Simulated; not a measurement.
# C (Fd-3m): H_i (antibonding, by C), q = +1, part 2 of 2

How does the lattice of C (Fd-3m) respond to H_i (antibonding, by C) at charge +1, and which states lie at the filling edge? The model is a cell of 128 host atoms with 1 H put in.

Plane-wave PAW DFT, PBEsol; relaxation and single points of a defect supercell at fixed charge in a uniform background.

So far. Step 2 (Relaxing the atoms, PBEsol): Among the atoms that came to bonding distance: C86–H129 1.16 Å (from 1.57).

### Step 3. Levels and charges at this geometry

Level of this step: plane-wave PAW DFT, PBEsol; single point of a charged defect supercell on the structure relaxed with PBEsol; PAW set soft_1.

Defect states can disperse in a cell of this size, so the energy is taken again at a 2×2×2 shifted mesh, on the relaxed structure. This run also reports how far each state near the gap is spread.

The sampling is now a 2×2×2 shifted mesh.

The input, qp1.point/input.yaml:

```yaml
crystal:
  checkpoint: "../qp1.relax.run"
  host: checkpoint
total_charge: 1
basis:
  ecutwfc: 420
  xc_grid: 2
hamiltonian:
  xc: pbesol
  pseudopotentials: { kind: paw, paw: { folder: soft_1 }, xc_functional: pbe }
kpoints:
  mp_grid: { grid: [2, 2, 2], shift: [0.5, 0.5, 0.5] }
scf:
  occupations: { method: fermi_dirac, width: 0.01 }
  max_iter: 60
output:
  forces: true
  eigenvalues: true
  charged_corrections:
    epsilon: 5.87
    static_epsilon: 5.87
    defect_position: [0.634029, 0.455324, 0.455324]
  eigenstates: { localisation: true }
  populations: true
  band_densities: [{ bands: [v1, v1] }, { bands: [c1, c1] }]
  write_density: true
  write_potential: true
  volumetric_format: npy
  elf: true
checkpoint:
  read: "../qp1.relax.run"
  write: "../qp1.point.run"
  compress: false
  write_wavefunctions: false
  write_every: 100000
```

Command:

```console
$ dft run input.yaml --threads 4 --pin off --max-ram 7536MiB --backend cpu --events-out ev --progress --plain --runs-dir out
```

Numbers of over 12 decimals in the logs are rounded to 6 here.

Log:

```text
[...]
crystal.checkpoint: the structure is that of <dir>, a `relax` run, at its step 15: its result, under pbesol at a charge of 1 e; 129 atoms read, 0 with a starting moment; crystal.structure_sha256 for this input is
[...]
Crystal: 129 atoms, lattice volume = 718.100 Å³
Basis set: ecut = 420 eV, 14163 PW (Γ), exchange–correlation on 144×144×144 points (8 copies of the dense FFT grid, shifted against one another)
Bands: 385, of which v1, the nominal top of the filled ones, is band 256 counted from 1 (255 counted from 0)
Symmetry: 1 space group operations
[...]
k-points: 4 of 8 (time reversal used)
[...]
iter 1 solved again at ethr=4.49e-6 eV; its pass at ethr=3.10e-3 eV (dr2=2.30e-2 eV) is discarded
[...]
SCF iter   6: F=-31599.291919 eV  HF=-31599.291919 eV  |F-HF|=1.38e-9  |Δ(HF+E_count)|=   2.19e-8  Δρ=1.25e-6  dr2=6.80e-9  ethr=1.95e-11  ⟨swp⟩=13.8  Hψ=9276  notcnv=0
SCF 1 converged in 6 iterations: F = -31599.291919 eV  dr2 = 6.80e-9
[...]
SCF converged after 6 iterations
Free energy (F): -31599.291919 eV
[...]
Internal energy: -31599.291919 eV  (E = F + TS)
E sigma→0 (E₀):  -31599.291919 eV
Fermi energy:    14.561203 eV
[...]
--- Forces (eV/Å), atoms counted from 1 ---
  atom   1  C      0.03706311     0.03769262     0.03986967
  atom   2  C     -0.03722262    -0.03827444    -0.03974205
  [... 75 atoms left out ...]
  atom  78  C     -0.03401816     0.00771398    -0.05361253
  [... 5 atoms left out ...]
  atom  84  C     -0.04486162    -0.04574767    -0.00752761
  atom  85  C      0.05819924     0.05328877     0.05221701
  atom  86  C     -0.05526336    -0.06240800    -0.05349132
  [... 21 atoms left out ...]
  atom 108  C     -0.03853334    -0.04249892    -0.04185724
  atom 109  C      0.03388641     0.04021573     0.04767401
  atom 110  C     -0.03739062    -0.03757544    -0.04689953
  [... 4 atoms left out ...]
  atom 115  C      0.02829258     0.03915385     0.04539967
  [... 1 atom left out ...]
  atom 117  C     -0.01238767     0.03899018     0.05527733
  [... 11 atoms left out ...]
  atom 129  H     -0.01090688     0.01168247    -0.00112269
  max |Σ_I F_I| component: 8.17e-6 eV/Å
--- Charged-cell corrections in eV (Makov–Payne, q = +1.000 e, ε = 5.870) ---
[...]
E_corr1          = +0.395605  (monopole, q²α_M/2εL)
[...]
--- Band table (eV) ---
[...]
[... further k-points left out ...]
--- Löwdin populations: 129 sites ---
  site symbol       q [e]
     0      C      3.9821
     1      C      3.9821
  [... 75 atoms left out ...]
    77      C      3.9815
  [... 5 atoms left out ...]
    83      C      3.9866
    84      C      3.9441
    85      C      3.9436
  [... 21 atoms left out ...]
   107      C      3.9842
   108      C      3.9963
   109      C      3.9962
  [... 4 atoms left out ...]
   114      C      3.9898
  [... 1 atom left out ...]
   116      C      3.9816
  [... 11 atoms left out ...]
   128      H      0.6820
  spilling = 0.003276 (of n_electrons = 512.000000)
--- Band densities, each state counted as filled ---
  window                                       electrons  max residual (eV)  cut levels
  bands: [v1, v1]                               2.000000             1.7e-9           0
  bands: [c1, c1]                               2.000000             1.4e-4           0
```

Wall time 1.8 min (4 threads of Arm Neoverse V2, shared host); peak memory 4.7 GiB; 6.8 min of CPU time.

In the SCF lines HF is the Harris–Foulkes energy and dr2 the Hartree energy of the density residual, in eV; the loop may stop once dr2 is under the threshold and the program's other checks hold. Hψ counts applications of the Hamiltonian.

Under PBEsol at a 2×2×2 shifted mesh the largest force component on this structure is 0.06 eV/Å.

States next to the filling edge at the first k-point, on the run's own zero (eigenstates.tsv). The participation number counts the atoms that a state is spread over, of 129; bands count from 0.

| spin | band | energy (eV) | occupation | participation | largest share on | share |
| --- | --- | --- | --- | --- | --- | --- |
| both | 250 | 12.055 | 2.00 | 107.1 | C5 | 0.02 |
| both | 251 | 12.297 | 2.00 | 124.3 | C4 | 0.01 |
| both | 252 | 12.298 | 2.00 | 124.3 | C25 | 0.01 |
| both | 253 | 12.831 | 2.00 | 125.6 | C1 | 0.01 |
| both | 254 | 13.324 | 2.00 | 124.6 | C8 | 0.01 |
| both | 255 | 13.327 | 2.00 | 124.7 | C9 | 0.01 |
| both | 256 | 15.790 | 0.00 | 6.4 | C85 | 0.27 |
| both | 257 | 17.893 | 0.00 | 79.4 | H129 | 0.04 |
| both | 258 | 17.993 | 0.00 | 95.8 | H129 | 0.03 |
| both | 259 | 18.028 | 0.00 | 108.2 | C78 | 0.02 |
| both | 260 | 18.084 | 0.00 | 122.6 | C117 | 0.01 |

Under PBEsol at the first k-point of a 2×2×2 shifted mesh, the highest filled state is spread over 125 of 129 atoms, and the lowest empty one, 2.46 eV above it, is spread over 6 of 129 atoms.

Valence electrons by atom (Löwdin), nearest atoms first, with the excess over far atoms of the same element, which can also hold differences between inequivalent host sites (the log counts sites from 0):

| atom | distance from the centre (Å) | electrons | excess |
| --- | --- | --- | --- |
| H129 | 0.70 | 0.682 | - |
| C85 | 1.19 | 3.944 | -0.038 |
| C84 | 1.60 | 3.987 | 0.005 |
| C78 | 1.62 | 3.982 | 0.000 |
| C86 | 1.73 | 3.944 | -0.038 |
| C115 | 1.74 | 3.990 | 0.008 |
| C109 | 1.74 | 3.996 | 0.015 |
| C117 | 1.81 | 3.982 | 0.000 |

Smooth density of the highest filled band in the ac plane at fractional y = 0.455, through the centre, with atoms of C and H within 0.45 Å of it.

Values in units of 1e-3 Å⁻³, 13 rows by 16 columns, each cell a mean:
```
4.2 1.8 0.2 0.7 4.1 1.7 0.1 0.7 3.9 1.8 0.1 0.7 3.9 1.9 0.1 0.7
0.8 0.6 0.5 0.2 0.7 0.6 0.5 0.2 0.6 0.6 0.5 0.3 0.8 0.6 0.5 0.3
6.3 2.8 0.7 2.7 5.2 2.4 0.7 2.2 4.7 2.0 0.6 2.5 5.9 2.5 0.7 2.8
6.3 2.5 0.2 1.4 5.4 2.0 0.2 1.2 4.9 2.0 0.2 1.3 5.4 2.3 0.2 1.5
0.6 0.7 0.4 0.1 0.5 0.5 0.2 0.1 0.3 0.4 0.4 0.2 0.4 0.5 0.4 0.1
4.0 2.1 0.7 1.7 3.3 1.6 0.5 1.1 1.8 3.2 0.7 1.9 3.0 1.8 0.7 1.9
7.3 2.7 0.4 2.1 6.6 2.3 0.3 2.3 4.8 2.5 0.9 1.8 5.6 2.1 0.3 2.3
0.8 0.8 0.2 0.1 0.7 0.7 0.3 0.2 0.9 0.6 0.2 0.1 0.6 0.5 0.2 0.1
2.4 1.5 0.9 1.1 2.3 1.4 0.8 0.9 1.8 1.1 0.7 0.9 2.3 1.3 0.7 1.1
8.2 2.7 0.5 3.2 8.5 2.8 0.4 2.8 7.6 2.5 0.3 2.8 7.3 2.3 0.4 3.3
1.9 1.1 0.2 0.3 1.9 1.1 0.2 0.3 1.8 1.1 0.1 0.2 1.6 1.0 0.2 0.3
1.6 1.1 0.8 0.6 1.4 1.1 0.8 0.5 1.4 0.9 0.7 0.6 1.5 0.9 0.7 0.6
8.3 3.2 0.7 3.6 7.8 3.0 0.7 3.4 8.0 3.0 0.6 3.5 8.3 3.1 0.6 3.6
```
Columns run along a (10.1 Å), rows up along c (10.1 Å). Atoms in or near the plane, at fractional coordinates: C at (0.00, 0.00), C at (0.00, 0.25), C at (0.00, 0.50), C at (0.00, 0.75), C at (0.25, 0.00), C at (0.25, 0.25), C at (0.25, 0.50), C at (0.25, 0.75), C at (0.50, 0.00), C at (0.50, 0.25), C at (0.49, 0.49), C at (0.50, 0.75), C at (0.75, 0.00), C at (0.75, 0.25) and more.

Smooth density of the lowest empty band in the ac plane at fractional y = 0.455, through the centre, with atoms of C and H within 0.45 Å of it.

Ten steps, logarithmic in the rise over the least value, from '_' (0.00 Å⁻³) to '@' (0.37 Å⁻³), each cell a mean:
```
____________________________..::..______________________
______________________________....______________________
__________________________......________________________
__________________......____::::::..____________________
____________________......__..::::....__________________
______________________....______________________________
________________..______________________________________
____________________________::--::__....________________
____________..________..--::::==++--....____....________
______..____..::..____..==****==++**--..____..::..__....
..__..........::::__::====##@@%%++++++::____::--::__..::
..................__--**%%@@@@@@%%==--::____..::::..__..
____..______....____::++%%@@@@####++::________......____
____________________..--**##%%++--==::..__....__________
______________________..--==++++::....______....________
__________________________........__________......______
____________________________..::..______..______..______
__________________________....::::..____________________
__________________________..........____________________
____________________________....________________________
____________________________......______________________
____________________________........____________________
____________________________....________________________
____________________________....________________________
```
Columns run along a (10.1 Å), rows up along c (10.1 Å). Atoms in or near the plane, at fractional coordinates: C at (0.00, 0.00), C at (0.00, 0.25), C at (0.00, 0.50), C at (0.00, 0.75), C at (0.25, 0.00), C at (0.25, 0.25), C at (0.25, 0.50), C at (0.25, 0.75), C at (0.50, 0.00), C at (0.50, 0.25), C at (0.49, 0.49), C at (0.50, 0.75), C at (0.75, 0.00), C at (0.75, 0.25) and more.

Valence density in the ac plane at fractional y = 0.455, through the centre, with atoms of C and H within 0.45 Å of it. It is the smooth field of the valence electrons, not physical close to the nuclei.

Ten even steps from '0' (0.1 e/Å³) to '9' (1.8 e/Å³), each cell a mean:
```
5741002574100257410025741002
1331000133100013310001331000
1121000112100011210001121000
2211122221112322111222211122
7521236752113675212367521236
9841126984112598411259841126
5741002574100256410025741002
1331000133100012210001331000
1121000112100001110000111000
2211122221122212221222211122
7521236752125665642367531236
9841126984114898652259841125
5741002574101478420025641002
1331000233100134310001331000
1121000112100012210000111000
2211122221112222211222211122
7521236752124675212467521236
9841126984112698411269841126
5741002574100267410025741002
1331000133100023310001331000
1121000112100011210001121000
2211122221112222111222211122
7521236752123675212367521236
9841126984112698411269841126
```
Columns run along a (10.1 Å), rows up along c (10.1 Å). Atoms in or near the plane, at fractional coordinates: C at (0.00, 0.00), C at (0.00, 0.25), C at (0.00, 0.50), C at (0.00, 0.75), C at (0.25, 0.00), C at (0.25, 0.25), C at (0.25, 0.50), C at (0.25, 0.75), C at (0.50, 0.00), C at (0.50, 0.25), C at (0.49, 0.49), C at (0.50, 0.75), C at (0.75, 0.00), C at (0.75, 0.25) and more.

### Step 4. Summary of results

```yaml
charge: +1
total_moment: none, the run has no spin polarisation
energy_gained_in_the_first_finished_relaxation_of_this_state_as_set_up: 7.90 eV, from the start as set up
largest_displacement_from_the_places_given_at_the_start: 0.71 Å
neighbours_of_h129: C 1.16, C 1.16, C 1.68, C 1.68, C 2.06, C 2.06, C 2.07, C 2.07 Å
correction_by_place_levels_image_charge_and_alignment_pbesol: 0.41 eV
highest_filled_state_at_the_first_k_point: spread over 125 of 129 atoms
lowest_empty_state_at_the_first_k_point: 2.46 eV above it, spread over 6 of 129 atoms
```

At charge +1 the cell relaxes by 7.90 eV from its start (a figure that depends in part on that start) in its first finished relaxation; after the last one (PBEsol) atoms stand up to 0.71 Å from the places given at the start; at the first k-point the highest filled state is spread over 125 of 129 atoms and the lowest empty one lies 2.46 eV above it. place-levels (PBEsol) holds charge +1 at 0 μB, and puts (+1/0) at 2.09 eV above the valence top, with a gap of 4.02 eV. The energy fell by 7.896 eV from the randomly displaced start; against the sites as typed, H129 ends farthest off, by 0.71 Å, once the mean shift is taken out. H129 ends 0.70 Å from where it was put, so the defect's name tells the start alone. Against a neutral run at the same places, place-levels reads the difference in charge as narrow (0.73 Å where it is widest against the cell, wide from 1.42 Å); the carrier so read can be that of either run. Keep in mind: PBEsol makes the gap too small and tends to spread out bound carriers.

[Logs are printed without paths, hosts, clocks, repeated set-up lines and the standing remarks that a program may print on its own settings, such as how far it seeks lower states.]

[Hosts, paths, dates, database ids (printed as entryN), source tags and the programs' standing remarks are cut or masked in the printed files.]

[A defect's name tells the site on which it was built; relaxed atoms can leave that site.]

[For some hosts the program warned that the k-mesh of the response run may be too coarse for force constants and the static dielectric constant; such warnings are not shown here.]
